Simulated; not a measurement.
# WC (Qusongite, P-6m2): energy less the reference against volume, fitted and tested on a withheld row

System: WC (Qusongite, P-6m2), 1 C and 1 W in the cell. From the study “WC (Qusongite, P-6m2): zone-centre modes under pressure”.

Method: DFT PBEsol, scalar-relativistic, plane waves, PAW; PAW set soft_1. Settings shared by all rows: cutoff 420 eV. Spin-orbit coupling is left out, which can matter for the heavy elements here. The PAW files were made for PBE; the program adapts parts of them to the functional of the run, but their partial waves stay those of PBE, an approximation that was not tested in this session. Only the zone centre was solved, so an instability at another wavevector cannot show here.

Each row is one cell with its response, relaxed at fixed volume as far as symmetry leaves anything free; energies are extrapolated to zero smearing, and E0 is that at rest; shape and atoms are relaxed in each cell where symmetry leaves them free; all runs use 18×18×16 k points and Methfessel-Paxton smearing of 0.2 eV.

Results; the value marked ? is withheld:

```csv
volume (Å³/atom),energy less the reference (meV/atom)
9.26,156.7
9.4658,96.5
9.6716,52.3
9.8774,22.4
10.083,5.4
10.186,1.3
10.289,0.0
10.495,5.0
10.7,19.5
10.906,?
```

Choose a law, fit it, and give the withheld energy less the reference (volume = 10.906 Å³/atom).

**Law.** Energy against volume follows the Birch–Murnaghan form, which is a polynomial in the Eulerian strain: third order, a cubic in t = (V/10.186)^(−2/3) − 1. In symbols, E = c0 + c1 t + c2 t² + c3 t³, with energy less the reference in meV/atom.

**Fit.** Least squares on 9 rows gives c0 = 1.3043, c1 = 397.821, c2 = 29849.5 and c3 = 2918.18.

```csv
volume (Å³/atom),t,computed,fit,computed − fit
9.26,0.065602,156.7,156.69,0.01
9.4658,0.050101,96.5,96.53,-0.03
9.6716,0.035151,52.3,52.30,0.00
9.8774,0.020722,22.4,22.39,0.01
10.083,0.0067986,5.4,5.39,0.01
10.186,0,1.3,1.30,0.00
10.289,-0.006685,0.0,-0.02,0.02
10.495,-0.019726,5.0,5.05,-0.05
10.7,-0.032287,19.5,19.48,0.02
```

The slope vanishes at t = -0.00667, so the minimum lies at V = 10.186 × (1 + t)^(−3/2) = 10.29 Å³/atom. There B = V d²E/dV² = (4/9)(1 + t)² (d²E/dt²) / V = 407 GPa.

**Prediction.** At volume = 10.906 Å³/atom, t = -0.044512, so the law predicts 42.48 meV/atom. The computed value is 42.4 meV/atom, 0.08 below the prediction. The row lies beyond the fitted rows, so this is an extrapolation. The miss is 3.6 times the rms residual of the fit, 0.02.

Wall times in the study that this comes from, which may hold more runs than are used here (PBEsol, WC, 2 atoms, cutoff 420 eV), all on 4 threads of Arm Neoverse V1, shared host:

| run | k-mesh | runs | wall time |
| --- | --- | --- | --- |
| cell relaxation | 18×18×14 | 1 | 16 s |
| cell relaxation | 18×18×16 | 10 | 9.8 to 17 s each |
| DFPT phonons | 18×18×16 | 10 | 23 to 27 s each |

[Logs are printed without paths, hosts, clocks, repeated set-up lines and the standing remarks that a program may print on its own settings, such as how far it seeks lower states.]

[Hosts, paths, dates, database ids (printed as entryN), source tags and the programs' standing remarks are cut or masked in the printed files.]
